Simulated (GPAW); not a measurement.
An input for GPAW 26.7.0 (SrTe (Fm-3m)):

```python
import json
import numpy as np
from gpaw.mpi import world
from gpaw.response.g0w0 import G0W0

gw = G0W0('full.gpw',
    filename='gw',
    kpts=[0, 5],
    bands=(6, 10),
    ecut=96,
    nbands=161,
    integrate_gamma='WS',
    frequencies={'type': 'nonlinear', 'domega0': 0.1, 'omega2': 15.0},
    eta=0.1,
    nblocksmax=True)
gw.calculate()
res = {mode: {k: v for k, v in r.items() if k != 'sigma_eskwn'}
       for mode, r in gw.all_results.items()}

if world.rank == 0:
    with open('result.json', 'w') as f:
        json.dump(res, f, default=lambda x: x.tolist())
```

```sh
mpirun -n 4 gpaw python run.py
```

The stored states that it reads are on a 4×4×4 mesh. The structure is cubic, space group Fm-3m (No. 225). The conventional cell has a = 6.712 Å, b = 6.712 Å, c = 6.712 Å, α = 90.00°, β = 90.00°, γ = 90.00°. Nearest to Sr lie 6 Te at 3.36 Å. Nearest to Te lie 6 Sr at 3.36 Å. Farther neighbours and most contacts between anions are not listed.

Question: How long will it take on 4 MPI ranks of Arm Neoverse V1, shared host, and how much memory?

It took 88 s; on shared hardware allow 44 s to 2.9 min. Peak host memory was 1.5 GiB.

The screening grows as filled bands × empty bands × pairs of k points, times the square of the screening basis for the matrix.

[Paths, hosts, dates, memory and timing lines, banners, echoed tables and standing remarks are left out of the program output.]

[Logs are printed without paths, hosts, clocks, repeated set-up lines and the standing remarks that a program may print on its own settings, such as how far it seeks lower states.]

[Runs of the session that timed out or met a known fault of the program may be left out.]

[Hosts, paths, dates, database ids (printed as entryN), source tags and the programs' standing remarks are cut or masked in the printed files.]
